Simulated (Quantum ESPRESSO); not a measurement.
# Fixed-spin-moment curve of MnAu

How stiff is the total moment of MnAu, and does E(M) have further minima?

Calculated with Quantum ESPRESSO 7.5; PBE; plane waves with GBRV 1.5 PBE potentials, no spin-orbit coupling.

## (1) Starting point

Symmetry: Pm-3m, No. 221, cubic system. The conventional cell has a = 3.208 Å, b = 3.208 Å, c = 3.208 Å, α = 90.00°, β = 90.00°, γ = 90.00°. Nearest to Mn lie 8 Au at 2.78 Å. Nearest to Au lie 8 Mn at 2.78 Å. Farther neighbours are not listed.

The cell comes from Materials Project 2023-11-01, a database of computed structures, and need not be the stable phase.

## (2) No moment imposed

pw.in reads:

```
&CONTROL
  calculation = 'scf'
  prefix = 'pwscf'
  outdir = './tmp'
  pseudo_dir = './pseudo'
  disk_io = 'nowf'
/
&SYSTEM
  ibrav = 0
  celldm(1) = 8
  nat = 2
  ntyp = 2
  ecutwfc = 40
  ecutrho = 280
  nbnd = 22
  occupations = 'smearing'
  smearing = 'fd'
  degauss = 0.00999582
  nspin = 2
  starting_magnetization(1) = 0.2333
  starting_magnetization(2) = 0
/
&ELECTRONS
  conv_thr = 4d-09
  electron_maxstep = 150
  mixing_beta = 0.3
/
ATOMIC_SPECIES
Mn     54.9380 mn_pbe_v1.5.uspp.F.UPF
Au    196.9666 au_pbe_v1.uspp.F.UPF
CELL_PARAMETERS alat
   0.7577230282948    0.0000000000000    0.0000000000000
   0.0000000000000    0.7577230282948    0.0000000000000
   0.0000000000000    0.0000000000000    0.7577230282948
ATOMIC_POSITIONS crystal
Mn      0.5000000000    0.5000000000    0.5000000000
Au      0.0000000000    0.0000000000    0.0000000000
K_POINTS automatic
8 8 8 0 0 0
```

Started as:

```console
$ OMP_NUM_THREADS=1 mpirun -n 2 pw.x -nk 2 -in pw.in > pw.out
```

The program printed:

```text
Program PWSCF v.7.5 starts

     Message from routine setup:
     using ibrav=0 with symmetry is DISCOURAGED, use correct ibrav instead

     K-points division:     npool     =       2
     Subspace diagonalization in iterative solution of the eigenvalue problem:

     G-vector sticks info
     --------------------
     sticks:   dense  smooth     PW     G-vecs:    dense   smooth      PW
     Sum         821     473    145                17557     7521    1365

     Using Slab Decomposition

     bravais-lattice index     =            0
     lattice parameter (alat)  =       8.0000  a.u.
     unit-cell volume          =     222.7416 (a.u.)^3
     number of atoms/cell      =            2
     number of atomic types    =            2
     number of electrons       =        26.00
     number of Kohn-Sham states=           22
     kinetic-energy cutoff     =      40.0000  Ry
     charge density cutoff     =     280.0000  Ry
     scf convergence threshold =      4.0E-09
     mixing beta               =       0.3000
     number of iterations used =            8  plain     mixing
     Exchange-correlation= SLA  PW   PBE  PBE
                           (   1   4   3   4   0   0   0)

     celldm(1)=   8.000000  celldm(2)=   0.000000  celldm(3)=   0.000000
     celldm(4)=   0.000000  celldm(5)=   0.000000  celldm(6)=   0.000000

     crystal axes: (cart. coord. in units of alat)
               a(1) = (   0.757723   0.000000   0.000000 )
               a(2) = (   0.000000   0.757723   0.000000 )
               a(3) = (   0.000000   0.000000   0.757723 )

     reciprocal axes: (cart. coord. in units 2 pi/alat)
               b(1) = (  1.319743  0.000000  0.000000 )
               b(2) = (  0.000000  1.319743  0.000000 )
               b(3) = (  0.000000  0.000000  1.319743 )

     PseudoPot. # 1 for Mn read from file:
     mn_pbe_v1.5.uspp.F.UPF
     Pseudo is Ultrasoft + core correction, Zval = 15.0
     Generated by new atomic code, or converted to UPF format
     Using radial grid of  859 points,  6 beta functions with:
                l(1) =   0
                l(2) =   0
                l(3) =   1
                l(4) =   1
                l(5) =   2
                l(6) =   2
     Q(r) pseudized with  8 coefficients,  rinner =    0.950   0.950   0.950
                                                       0.950   0.950

     PseudoPot. # 2 for Au read from file:
     au_pbe_v1.uspp.F.UPF
     Pseudo is Ultrasoft + core correction, Zval = 11.0
     Generated by new atomic code, or converted to UPF format
     Using radial grid of  985 points,  7 beta functions with:
                l(1) =   0
                l(2) =   0
                l(3) =   1
                l(4) =   1
                l(5) =   2
                l(6) =   2
                l(7) =   3
     Q(r) pseudized with  6 coefficients,  rinner =    1.900   1.900   1.900
                                                       1.900   1.900   1.900
                                                       1.900

     atomic species   valence    mass     pseudopotential
     Mn               15.00    54.93800     Mn( 1.00)
     Au               11.00   196.96660     Au( 1.00)

     Starting magnetic structure
     atomic species   magnetization
     Mn              0.233
     Au              0.000

     48 Sym. Ops., with inversion, found

   Cartesian axes

     site n.     atom                  positions (alat units)
         1        Mn     tau(   1) = (   0.3788615   0.3788615   0.3788615  )
         2        Au     tau(   2) = (   0.0000000   0.0000000   0.0000000  )

     number of k points=    35  Fermi-Dirac smearing, width (Ry)=  0.0100
                       cart. coord. in units 2pi/alat
        k(    1) = (   0.0000000   0.0000000   0.0000000), wk =   0.0019531
        k(    2) = (   0.0000000   0.0000000   0.1649679), wk =   0.0117188
        k(    3) = (   0.0000000   0.0000000   0.3299359), wk =   0.0117188
        k(    4) = (   0.0000000   0.0000000   0.4949038), wk =   0.0117188
        k(    5) = (   0.0000000   0.0000000  -0.6598717), wk =   0.0058594
        [... 30 further k-points ...]

     Dense  grid:    17557 G-vectors     FFT dimensions: (  36,  36,  36)

     Smooth grid:     7521 G-vectors     FFT dimensions: (  25,  25,  25)

     Check: negative core charge=   -0.000025
     Generating pointlists ...
     new r_m :   0.2707 (alat units)  2.1655 (a.u.) for type    1
     new r_m :   0.2707 (alat units)  2.1655 (a.u.) for type    2

     Initial potential from superposition of free atoms

     starting charge      25.4998, renormalised to      26.0000
     Starting wfcs are   22 randomized atomic wfcs

     Self-consistent Calculation

     iteration #  1     ecut=    40.00 Ry     beta= 0.30
     Davidson diagonalization with overlap
     ethr =  1.00E-02,  avg # of iterations =  3.9

     total energy              =    -326.10295979 Ry
     estimated scf accuracy    <       0.58575061 Ry

     total magnetization       =     3.76 Bohr mag/cell
     absolute magnetization    =     3.80 Bohr mag/cell

     iteration #  2     ecut=    40.00 Ry     beta= 0.30
     Davidson diagonalization with overlap
     ethr =  2.25E-03,  avg # of iterations =  2.0

     total energy              =    -326.19053841 Ry
     estimated scf accuracy    <       0.02304622 Ry

     total magnetization       =     3.91 Bohr mag/cell
     absolute magnetization    =     3.99 Bohr mag/cell

     iteration #  3     ecut=    40.00 Ry     beta= 0.30
     Davidson diagonalization with overlap
     ethr =  8.86E-05,  avg # of iterations =  2.9

     negative rho (up, down):  0.000E+00 1.404E-04

     total energy              =    -326.19976814 Ry
     estimated scf accuracy    <       0.00662457 Ry

     total magnetization       =     3.96 Bohr mag/cell
     absolute magnetization    =     4.06 Bohr mag/cell

     [... further iterations left out ...]

     iteration #  8     ecut=    40.00 Ry     beta= 0.30
     Davidson diagonalization with overlap
     ethr =  1.75E-08,  avg # of iterations =  2.5

     negative rho (up, down):  0.000E+00 3.126E-04

     total energy              =    -326.20158500 Ry
     estimated scf accuracy    <       0.00001199 Ry

     total magnetization       =     4.08 Bohr mag/cell
     absolute magnetization    =     4.24 Bohr mag/cell

     iteration #  9     ecut=    40.00 Ry     beta= 0.30
     Davidson diagonalization with overlap
     ethr =  1.75E-08,  avg # of iterations =  1.5

     negative rho (up, down):  0.000E+00 3.112E-04

     total energy              =    -326.20158591 Ry
     estimated scf accuracy    <       0.00000079 Ry

     total magnetization       =     4.08 Bohr mag/cell
     absolute magnetization    =     4.24 Bohr mag/cell

     iteration # 10     ecut=    40.00 Ry     beta= 0.30
     Davidson diagonalization with overlap
     ethr =  3.06E-09,  avg # of iterations =  2.1

     negative rho (up, down):  0.000E+00 3.117E-04

     total energy              =    -326.20158626 Ry
     estimated scf accuracy    <       0.00000022 Ry

     total magnetization       =     4.08 Bohr mag/cell
     absolute magnetization    =     4.24 Bohr mag/cell

     iteration # 11     ecut=    40.00 Ry     beta= 0.30
     Davidson diagonalization with overlap
     ethr =  8.31E-10,  avg # of iterations =  1.9

     negative rho (up, down):  0.000E+00 3.116E-04

     Magnetic moment per site  (integrated on atomic sphere of radius R)
     atom   1 (R=0.271)  charge= 13.5940  magn=  3.9091
     atom   2 (R=0.271)  charge=  9.1193  magn=  0.0840

     End of self-consistent calculation

     [... lines left out ...]
     the Fermi energy is    14.8172 ev

!    total energy              =    -326.20158633 Ry
     estimated scf accuracy    <          6.9E-10 Ry
     smearing contrib. (-TS)   =      -0.00565714 Ry
     internal energy E=F+TS    =    -326.19592919 Ry

     The total energy is F=E-TS. E is the sum of the following terms:
     one-electron contribution =    -102.98071021 Ry
     hartree contribution      =      71.29063114 Ry
     xc contribution           =     -88.89909285 Ry
     ewald contribution        =    -205.60675726 Ry

     total magnetization       =     4.08 Bohr mag/cell
     absolute magnetization    =     4.24 Bohr mag/cell

     convergence has been achieved in  11 iterations

=------------------------------------------------------------------------------=
   JOB DONE.
=------------------------------------------------------------------------------=
```

Elapsed: 11 s, on 2 MPI ranks of Arm Neoverse V2, shared host; peak memory 0.27 GiB; 22 s of CPU time.

Spin moment in the atom's sphere by atom:

| atom | spin moment in the atom's sphere (μB) |
| --- | --- |
| Mn1 | 3.91 |
| Au2 | 0.08 |

This step gave:

```yaml
smearing_term_ts: 0.07697 eV
magnetization: 4.079 μB
absolute_magnetization: 4.235 μB
final_state: ferromagnetic
```

## (3) Moment fixed at 0 μB

The two spin channels are filled to separate Fermi energies, so that the total moment meets the target. Half of the up one less the down one is the slope dE/dM.

pw.in: that of step 2 with these lines changed.

```diff
@@ -14,3 +14,3 @@
   ecutrho = 280
-  nbnd = 22
+  nbnd = 23
   occupations = 'smearing'
@@ -19,4 +19,5 @@
   nspin = 2
-  starting_magnetization(1) = 0.2333
+  starting_magnetization(1) = 0.0117
   starting_magnetization(2) = 0
+  tot_magnetization = 0
 /
```

The program printed:

```text
     [... lines left out ...]
Program PWSCF v.7.5 starts
     [... lines left out ...]
     number of atoms/cell      =            2
     [... lines left out ...]
     number of electrons       =        26.00 (up:  13.00, down:  13.00)
     number of Kohn-Sham states=           23
     kinetic-energy cutoff     =      40.0000  Ry
     charge density cutoff     =     280.0000  Ry
     scf convergence threshold =      4.0E-09
     [... lines left out ...]
     48 Sym. Ops., with inversion, found
     [... lines left out ...]
     number of k points=    35  Fermi-Dirac smearing, width (Ry)=  0.0100
     [... lines left out ...]
     iteration # 13     ecut=    40.00 Ry     beta= 0.30
     [... lines left out ...]
     Magnetic moment per site  (integrated on atomic sphere of radius R)
     atom   1 (R=0.271)  charge= 13.6316  magn=  0.0000
     atom   2 (R=0.271)  charge=  9.0685  magn= -0.0000
     [... lines left out ...]
     the spin up/dw Fermi energies are    14.0318   14.0318 ev
!    total energy              =    -326.09052347 Ry
     estimated scf accuracy    <          7.4E-10 Ry
     smearing contrib. (-TS)   =      -0.02240539 Ry
     [... lines left out ...]
     total magnetization       =     0.00 Bohr mag/cell
     absolute magnetization    =     0.00 Bohr mag/cell
     convergence has been achieved in  13 iterations
```

It took 13 s on 2 MPI ranks; peak memory 0.28 GiB.

This step gave:

```yaml
magnetization: 0 μB
absolute_magnetization: 0 μB
half_the_difference_of_the_two_fermi_energies: 0 meV
largest_moment: 0 μB
```

## (4) Moment fixed at 0.688 μB

pw.in: that of step 3 with these lines changed.

```diff
@@ -19,5 +19,5 @@
   nspin = 2
-  starting_magnetization(1) = 0.0117
+  starting_magnetization(1) = 0.0459
   starting_magnetization(2) = 0
-  tot_magnetization = 0
+  tot_magnetization = 0.688
 /
```

The program printed:

```text
     [... lines left out ...]
Program PWSCF v.7.5 starts
     [... lines left out ...]
     number of atoms/cell      =            2
     [... lines left out ...]
     number of electrons       =        26.00 (up:  13.34, down:  12.66)
     number of Kohn-Sham states=           23
     kinetic-energy cutoff     =      40.0000  Ry
     charge density cutoff     =     280.0000  Ry
     scf convergence threshold =      4.0E-09
     [... lines left out ...]
     48 Sym. Ops., with inversion, found
     [... lines left out ...]
     number of k points=    35  Fermi-Dirac smearing, width (Ry)=  0.0100
     [... lines left out ...]
     iteration # 17     ecut=    40.00 Ry     beta= 0.30
     [... lines left out ...]
     Magnetic moment per site  (integrated on atomic sphere of radius R)
     atom   1 (R=0.271)  charge= 13.6307  magn=  0.7632
     atom   2 (R=0.271)  charge=  9.0701  magn= -0.0320
     [... lines left out ...]
     the spin up/dw Fermi energies are    13.8687   14.2291 ev
!    total energy              =    -326.09507306 Ry
     estimated scf accuracy    <          1.6E-09 Ry
     smearing contrib. (-TS)   =      -0.02266657 Ry
     [... lines left out ...]
     total magnetization       =     0.69 Bohr mag/cell
     absolute magnetization    =     0.85 Bohr mag/cell
     convergence has been achieved in  17 iterations
```

Wall time 16 s (2 MPI ranks); peak memory 0.24 GiB.

Spin moment in the atom's sphere by atom:

| atom | spin moment in the atom's sphere (μB) |
| --- | --- |
| Mn1 | 0.763 |
| Au2 | -0.032 |

Read from the output:

```yaml
magnetization: 0.688 μB
absolute_magnetization: 0.849 μB
half_the_difference_of_the_two_fermi_energies: -180.2 meV
```

## (5) Moment fixed at 1.377 μB

pw.in: that of step 4 with these lines changed.

```diff
@@ -19,5 +19,5 @@
   nspin = 2
-  starting_magnetization(1) = 0.0459
+  starting_magnetization(1) = 0.0918
   starting_magnetization(2) = 0
-  tot_magnetization = 0.688
+  tot_magnetization = 1.377
 /
```

The program printed:

```text
     [... lines left out ...]
Program PWSCF v.7.5 starts
     [... lines left out ...]
     number of atoms/cell      =            2
     [... lines left out ...]
     number of electrons       =        26.00 (up:  13.69, down:  12.31)
     number of Kohn-Sham states=           23
     kinetic-energy cutoff     =      40.0000  Ry
     charge density cutoff     =     280.0000  Ry
     scf convergence threshold =      4.0E-09
     [... lines left out ...]
     48 Sym. Ops., with inversion, found
     [... lines left out ...]
     number of k points=    35  Fermi-Dirac smearing, width (Ry)=  0.0100
     [... lines left out ...]
     iteration # 14     ecut=    40.00 Ry     beta= 0.30
     [... lines left out ...]
     Magnetic moment per site  (integrated on atomic sphere of radius R)
     atom   1 (R=0.271)  charge= 13.6291  magn=  1.5120
     atom   2 (R=0.271)  charge=  9.0742  magn= -0.0571
     [... lines left out ...]
     the spin up/dw Fermi energies are    13.7404   14.4585 ev
!    total energy              =    -326.10876077 Ry
     estimated scf accuracy    <          1.3E-09 Ry
     smearing contrib. (-TS)   =      -0.02246997 Ry
     [... lines left out ...]
     total magnetization       =     1.38 Bohr mag/cell
     absolute magnetization    =     1.67 Bohr mag/cell
     convergence has been achieved in  14 iterations
```

Elapsed: 14 s, on 2 MPI ranks; peak memory 0.2 GiB.

This step gave:

```yaml
magnetization: 1.377 μB
absolute_magnetization: 1.673 μB
half_the_difference_of_the_two_fermi_energies: -359.1 meV
largest_moment: 1.512 μB
```

## (6) The curve

The runs not shown differ in the target, the start and the number of states alone. The point at 4.08 μB is the free run, entered with slope zero.

Energy over the lowest against total spin moment:

| total spin moment (μB a cell) | energy over the lowest (meV a cell) |
| --- | --- |
| 0.00 | 1511 |
| 0.69 | 1449 |
| 1.38 | 1263 |
| 2.06 | 960 |
| 2.75 | 570 |
| 3.44 | 175 |
| 4.08 | 0 |
| 4.13 | 0.924 |
| 4.82 | 241 |
| 5.51 | 1028 |

The dE/dM by total spin moment:

| total spin moment (μB a cell) | dE/dM (meV/μB) |
| --- | --- |
| 0.00 | -0.00840 |
| 0.69 | -180 |
| 1.38 | -359 |
| 2.06 | -514 |
| 2.75 | -601 |
| 3.44 | -499 |
| 4.08 | 0 |
| 4.13 | 36.6 |
| 4.82 | 684 |
| 5.51 | 1640 |

The largest site moment by total spin moment:

| total spin moment (μB a cell) | largest site moment (μB) |
| --- | --- |
| 0.00 | 3.9e-5 |
| 0.69 | 0.763 |
| 1.38 | 1.51 |
| 2.06 | 2.23 |
| 2.75 | 2.90 |
| 3.44 | 3.49 |
| 4.08 | 3.91 |
| 4.13 | 3.94 |
| 4.82 | 4.26 |
| 5.51 | 4.52 |

## (7) Outcome

```json
{"moment of the free run": "4.08 μB a cell", "energy at zero total moment": "1511 meV a cell over the lowest", "ΔE/ΔM² from the lowest point to 4.82 and to 3.44 μB": "440 and 431 meV/μB²"}
```

What this shows: At zero total moment the site moments vanish, so the 1511 meV a cell is the energy of forming them. The points show one minimum alone. The cell holds one seeded atom, so opposed orders, which may lie lower, cannot form in it. Energies are free energies at an electronic temperature of 1580 K, which lowers moments and differences where the moments are itinerant.

[Logs and program files are shortened in this print: banners, set-up blocks, solver, clock and traceback lines can be left out without a mark of their own.]

[Logs are printed without paths, hosts, clocks, repeated set-up lines and the standing remarks that a program may print on its own settings, such as how far it seeks lower states.]

[Hosts, paths, dates, database ids (printed as entryN), source tags and the programs' standing remarks are cut or masked in the printed files.]

[Where a cell is said to come from a database of computed structures, the database is the Materials Project.]
